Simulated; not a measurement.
# Angle-resolved view of monolayer ZnBr2, part 3 of 3

How far below the vacuum do the levels of monolayer ZnBr2 lie, and where along the normal do they sit?

DFT, r2SCAN, plane-wave PAW, default files, scalar-relativistic.

So far, ionisation potential, upper face (eV): step 3 (relaxing the atoms) 7.37; step 4 (layer-resolved bands, DOS and potential) 7.36.

## (5) Before relaxation

The unrelaxed cell shows how much of the result comes from relaxation.

input.yaml reads:

```yaml
crystal:
  lattice:
    - [3.817125473, 0.0, 0.0]
    - [1.416430468, 3.544597524, 0.0]
    - [0.0, 0.0, 17.8991537227]
  atoms:
    - { symbol: Br, position: [0.496203578, 0.496203578, 0.580985776] }
    - { symbol: Zn, position: [0.803720613, 0.803720613, 0.5] }
    - { symbol: Br, position: [0.111237648, 0.111237648, 0.419014224] }
kpoints:
  mp_grid: { grid: [8, 8, 1] }
scf:
  occupations: { method: fermi_dirac, width: 0.02 }
  n_extra_bands: 8
hamiltonian:
  xc: r2scan
  pseudopotentials: { kind: paw }
output:
  forces: true
  write_potential: true
  volumetric_format: []
  efg: { contact_densities: true }
  dos:
    projected: true
    de: 0.05
    e_range: [-30, 12]
    method: { smearing: { sigma: 0.12, scheme: gaussian } }
  eigenstates:
    kpoints:
      - [0.5, 0.0, 0.0]
      - [0.45833333, 0.0, 0.0]
      - [0.41666667, 0.0, 0.0]
      - [0.375, 0.0, 0.0]
      - [0.33333333, 0.0, 0.0]
      - [0.29166667, 0.0, 0.0]
      # [... 40 more points ...]
      - [0.04545455, -0.04545455, 0.0]
      - [0.02272727, -0.02272727, 0.0]
    e_range: [-8.0, 6.0]
    unfold:
      supercell_matrix: [[1, 0, 0], [0, 1, 0], [0, 0, 1]]
      layers:
        axis: 3
        edges: [0.19554, 0.439261, 0.459507, 0.540493, 0.560739, 0.80446]
```

The run is started by

```sh
dft run input.yaml --threads 2 --pin off --max-ram 4096MiB --backend cpu --events-out ev --progress --plain --runs-dir out
```

Numbers of over 12 decimals in the logs are rounded to 6 here.

Output:

```text
[...]
Crystal: 3 atoms, lattice volume = 242.179 Å³
Basis set: ecut = 500 eV, 6093 PW (Γ), exchange–correlation on 120×120×540 points (64 copies of the dense FFT grid, shifted against one another)
Bands: 21, of which v1, the nominal top of the filled ones, is band 13 counted from 1 (12 counted from 0)
Symmetry: 4 space group operations
[...]
k-points: 21 of 64
[...]
SCF iter   1: F=—  HF=-8914.163052 eV  |F-HF|=—  |Δ(HF+E_count)|=         —  Δρ=5.98e-3  dr2=4.82e-2  dr2_τ=6.81e-3  ethr=1.77e-3  ⟨swp⟩=8.6  Hψ=3098  notcnv=0
[...]
SCF iter   7: F=-8914.162075 eV  HF=-8914.162075 eV  |F-HF|=7.16e-9  |Δ(HF+E_count)|=   6.63e-7  Δρ=2.74e-6  dr2=2.49e-8  dr2_τ=1.02e-9  ethr=3.85e-10  ⟨swp⟩=18.3  Hψ=4230  notcnv=0
SCF 1 converged in 7 iterations: F = -8914.162075 eV  dr2 = 2.49e-8
[...]
SCF converged after 7 iterations
Free energy (F): -8914.162075 eV
[...]
Internal energy: -8914.162075 eV  (E = F + TS)
E sigma→0 (E₀):  -8914.162075 eV
Fermi energy:    -2.201754 eV
[...]
--- Forces (eV/Å), atoms counted from 1 ---
  atom   1  Br     0.03660372     0.02479107    -0.10117329
  atom   2  Zn     0.00000000    -0.00000000     0.00000000
  atom   3  Br    -0.03660372    -0.02479107     0.10117329
  max |Σ_I F_I| component: 1.39e-17 eV/Å
[...]
atom   1  Br V_zz =   +18.327410   η = 0.5059   by run symmetry: allowed
            electrostatic potential = -4898.318507 V   contact ρ = 293001.962191 e/Å³
  atom   2  Zn V_zz =    -8.695143   η = 0.1508   by run symmetry: allowed
            electrostatic potential = -3932.270244 V   contact ρ = 166439.456864 e/Å³
  atom   3  Br V_zz =   +18.327410   η = 0.5059   by run symmetry: allowed
            electrostatic potential = -4898.318507 V   contact ρ = 293001.962191 e/Å³
--- Band table (eV; the first three rows and the last of 21) ---
  k-point 0: bands = [... 9 lower, -4.6297, -4.4590, -4.4008, -4.2656, -0.1052, 1.6385, 3.0733, 3.3074, ... 4 higher]
  k-point 1: bands = [... 9 lower, -4.9776, -4.6994, -4.4859, -4.2445, 0.2665, 2.1327, 3.0150, 3.5632, ... 4 higher]
  k-point 2: bands = [... 9 lower, -5.6094, -4.9358, -4.5053, -4.2351, 0.5746, 2.5800, 3.5060, 3.9979, ... 4 higher]
  k-point 20: bands = [... 9 lower, -6.1959, -5.5787, -4.8027, -4.5127, -0.2348, 2.2951, 4.2066, 4.3258, ... 4 higher]
```

Wall time 21 s (2 threads of Arm Neoverse V2, shared host); peak memory 1 GiB.

Numbers from this step:

| Property | Result |
| --- | --- |
| free energy | -8914.1621 eV |
| Fermi energy | -2.202 eV |
| gap on the k-mesh | 3.968 eV |
| share of occupied states in no projected shell | 0.0071 of the occupied states in the window |
| ionisation potential, upper face | 7.535 eV |
| upper vacuum level less the lowest empty level (Kohn–Sham affinity) | 3.567 eV |
| ionisation potential, lower face | 7.535 eV |

A(k,E), total over k along the path and E. Zero: valence-band maximum.

Ten even steps from '_' (0.0 eV⁻¹) to '@' (8.0 eV⁻¹), each cell a mean:
```
__....::::..______........____________....__________....____
....________::..::________............__________________..::
____________________________________________________________
____________________________________________________________
____________________________________________________________
____________________________________________________________
____________________________________________________________
____________________________________________________________
____________________________________________________________
____________________________________________________________
::------====++****==--::::::::::::::::::::....::::::--==++**
----::::::----::--==--::::::::::::::::::::::::::::::::==--::
______..::::::::::::::--::..........____________::----::::::
..::::::::__________....::::::......::::....::--::::::______
______..______________....__..::::::::::::----::::..________
__....__________________..::..______..::::::..______________
..____....::::::::::::..____..........____________....::::::
..::::..________________..::::::::::::....::::::..__________
____________________________________________________________
____________________________________________________________
............................................................
@@@@@@@@@@@@@@@@@@@@@@@@@@@@@@@@@@@@@@@@@@@@@@@@@@@@@@@@@@@@
```
Columns: k along the path (Å⁻¹) from 0 to 3.35 (not evenly spaced); rows upwards: E (eV) from -5.70 to 4.87.

Peaks of A(k,E) at the labelled points: for each region the eleven nearest the zero at most, each over 6 % of that point's highest, and the highest may be left out; weight and spread sum the levels within three half widths or 0.3 eV, so near peaks share levels. Peaks of the spectral function, the first 40 of 94 rows:

```tsv
point	weight on	E (eV)	A (1/eV)	weight near the peak	rms spread of levels (eV)
S	total	-5.68	5.952	3	0.103
S	total	-5.38	10.26	4	0.086
S	total	-3.76	4.071	1	0
S	total	-2.9	4.016	1	0
S	total	-1.78	4.06	1	0
S	total	-0.74	4.285	1	0
S	total	-0.44	4.385	1	0
S	total	0	4.17	1	0
S	total	4.36	3.962	1	0
S	top	-5.44	0.146	0.089	0.133
S	top	-3.76	0.921	0.227	0
S	top	-2.9	1.241	0.311	0
S	top	-1.78	1.235	0.305	0
S	top	-0.74	1.423	0.334	0
S	top	-0.44	1.333	0.301	0
S	top	0	1.502	0.363	0
S	top	4.36	0.878	0.221	0
S	middle	-5.38	9.693	3.773	0.086
S	middle	-3.76	1.58	0.384	0
S	middle	-2.9	0.849	0.206	0
S	middle	-1.78	0.933	0.229	0
S	middle	-0.74	0.717	0.161	0
S	middle	-0.44	1.006	0.236	0
S	middle	4.36	1.593	0.402	0
Γ	total	-5.56	8.438	5	0.132
Γ	total	-5.4	9.501	4	0.099
Γ	total	-3.1	3.969	1	0
Γ	total	-1	4.178	1	0
Γ	total	-0.42	5.452	3	0.097
Γ	total	-0.22	8.384	4	0.131
Γ	total	4.1	3.995	1	0
Γ	top	-3.1	0.915	0.231	0
Γ	top	-1	1.302	0.31	0
Γ	top	-0.42	1.888	1.058	0.096
Γ	top	-0.22	2.961	1.397	0.129
Γ	top	4.1	0.902	0.226	0
Γ	middle	-5.56	7.845	4.689	0.132
Γ	middle	-5.4	9.095	3.794	0.1
Γ	middle	-3.1	1.659	0.416	0
Γ	middle	-1	0.827	0.199	0
```

The DOS has structure finer than the step of the table below, so its rows give means over 1 eV, whole bins alone (the curve runs from -16.1 to 9.53 eV). Peaks (eV: height): total -13.7: 9.76, -5.5: 27.4, -0.4: 9.60, 4.7: 3.51; Br 4p -3.7: 2.40, -1.9: 3.15, -0.4: 9.24, 4.7: 1.12; Zn 3d -5.5: 26.6; Zn 4s -14.1: 0.275, -3.7: 1.16, 4.7: 1.98; Zn 4p* 7.7: 2.96, 8.5: 3.96, 9.3: 4.09.

* holds the states left over by the projection beside any projected weight of its own. Table of DOS by E, zero at the valence-band maximum; means over each step; values in states/eV/cell:

```tsv
E (eV)	total	Br 4p	Zn 3d	Zn 4s	Zn 4p*	Br 4s
-15	0.00242	1.6e-5	0	4.7e-4	0	0.00192
-14	3.58	0.0212	0.0311	0.160	0	3.36
-13	0.417	0.00109	0.00718	0.00147	0	0.407
-12	0	0	0	0	0	0
-11	0	0	0	0	0	0
-10	0	0	0	0	0	0
-9	0	0	0	0	0	0
-8	0	0	0	0	0	0
-7	0	0	0	0	0	0
-6	4.51	0.249	4.21	0.0141	0.00544	0.0306
-5	5.49	0.102	5.36	0.00547	0.00259	0.0131
-4	1.06	0.636	0.0880	0.303	0.00601	0.0232
-3	1.84	1.45	0.0655	0.227	0.0292	0.0629
-2	2.60	2.46	0.0466	0.00658	0.0722	0.00698
-1	3.09	2.96	0.0641	0.00709	0.0511	0.00396
0	3.43	3.29	0.108	0.00698	0.0179	0.00183
1	0	0	0	0	0	0
2	0	0	0	0	0	0
3	0	0	0	0	0	0
4	0.494	0.147	0.00161	0.284	0.0430	0.0182
5	1.51	0.479	0.00441	0.852	0.115	0.0559
6	0.234	0.00182	0	4.9e-4	0.231	3.2e-4
7	1.55	0.0281	2.3e-4	0.0239	1.50	0.00340
8	3.03	0.0474	3.3e-4	0.0148	2.96	0.00191
9	3.25	0.0275	2.5e-4	0.00622	3.22	7.4e-4
```

Maxima picked by a test of local sharpness, so broad peaks and shoulders can be missing; peaks within 0.45 eV of a curve's cut are left out. Valence peaks, by row:

```tsv
photon energy (eV)	binding energy (eV)	height (% of the maximum within 13 eV)	main shell	its share (%)
100	13.65	4.111	Br 4s	90.41
100	5.449	100	Zn 3d	99.84
400	13.65	6.654	Br 4s	93.71
400	5.449	100	Zn 3d	99.57
400	0.3491	6.364	Br 4p	82.23
1487	13.65	40.18	Br 4s	98.42
1487	5.449	100	Zn 3d	97.59
1487	3.649	10.1	Br 4p	68.92
1487	2.349	8.326	Br 4p	95.54
1487	1.899	10.65	Br 4p	96.98
1487	0.3491	29.57	Br 4p	96.05
9252	13.65	424.8	Br 4s	99.54
9252	5.499	47.03	Zn 3d	71.71
9252	3.649	42.6	Br 4p	56.97
9252	3.249	28.95	Br 4p	52.98
9252	2.649	27.31	Br 4p	96.68
9252	2.349	28.54	Br 4p	97.16
9252	1.899	36.77	Br 4p	97.91
9252	1.599	33.6	Br 4p	98.08
9252	1.249	31.62	Br 4p	98.15
9252	0.3491	100	Br 4p	99.02
```

From the valence-band maximum. Table of planar mean, electrostatic potential by z:

```tsv
z (Å)	planar mean, electrostatic potential (eV)
0	7.53
1	7.53
2	7.53
3	7.53
4	7.53
5	7.52
6	7.20
7	-0.775
8	-3.00
9	-2.80
10	-4.04
11	1.04
12	7.29
13	7.53
14	7.53
15	7.53
16	7.53
17	7.53
```

Spectra as before, but with a recipe of its own (widths, and in some runs the light), which changes peak heights and what is resolved: Gaussian 0.15 eV, Lorentzian 0.05 eV plus 0 times the binding energy, linear light, analyser at 54.7°, emission 60° from the normal, Fermi edge at 77 K; some photon energies differ too.

Levels are drawn here with a half width of 0.08 eV, so heights of A(k,E) don't compare between steps with other widths.

The two runs compared:

```tsv
quantity	this run	base run	difference
ionisation potential, upper face (eV)	7.5348	7.3556	0.179
upper vacuum level less the lowest empty level (Kohn–Sham affinity) (eV)	3.567	3.2918	0.275
gap on the k-mesh (eV)	3.9678	4.0637	-0.0959
```

The two runs differ clearly in the upper vacuum level less the lowest empty level (Kohn–Sham affinity): 3.57 eV against 3.29 eV.

## (6) Summary of results

| Quantity | Value |
| --- | --- |
| ionisation potential | 7.36 eV |
| electron affinity (Kohn–Sham) | 3.29 eV |

In words: The valence top of monolayer ZnBr2 lies 7.36 eV below the vacuum and the lowest empty level 3.29 eV. The gap on the path is indirect, from a point between S and Γ to N. The scalar-relativistic gap is 0.30 eV wider than in the crystal as given, the usual direction, since the bands that disperse along the stacking narrow in few sheets; relaxation of the sheet may add to it. At 1486.7 eV the valence spectrum has its highest listed peaks within 13 eV at 0.5 eV (Br 4p), 1.7 eV (Br 4p) and 5.5 eV (Zn 3d). The shell named is the one with most of the intensity, cross sections included, not always the one with most states there. In the main run, from 1486.7 eV towards hard X-rays the Br 4s share grows by 34 points, as its cross section falls more slowly with photon energy than those of the shells it gains on. With the starting cell and positions, the ionisation potential moves from 7.36 to 7.53 eV. The structure comes from a computed Materials Project entry, not from a measurement. Semilocal functionals put filled localised shells such as Zn 3d too near the top of the filled states. The affinity uses the Kohn–Sham gap, which is too small, so the true affinity is lower and the true ionisation potential usually higher.

[Logs are printed without paths, hosts, clocks, repeated set-up lines and the standing remarks that a program may print on its own settings, such as how far it seeks lower states.]

[Hosts, paths, dates, database ids (printed as entryN), source tags and the programs' standing remarks are cut or masked in the printed files.]

[Maps of the electrostatic potential energy from the program leave out the sawtooth potential of an applied field or a dipole correction, so their vacuum need not be flat; work functions include it.]
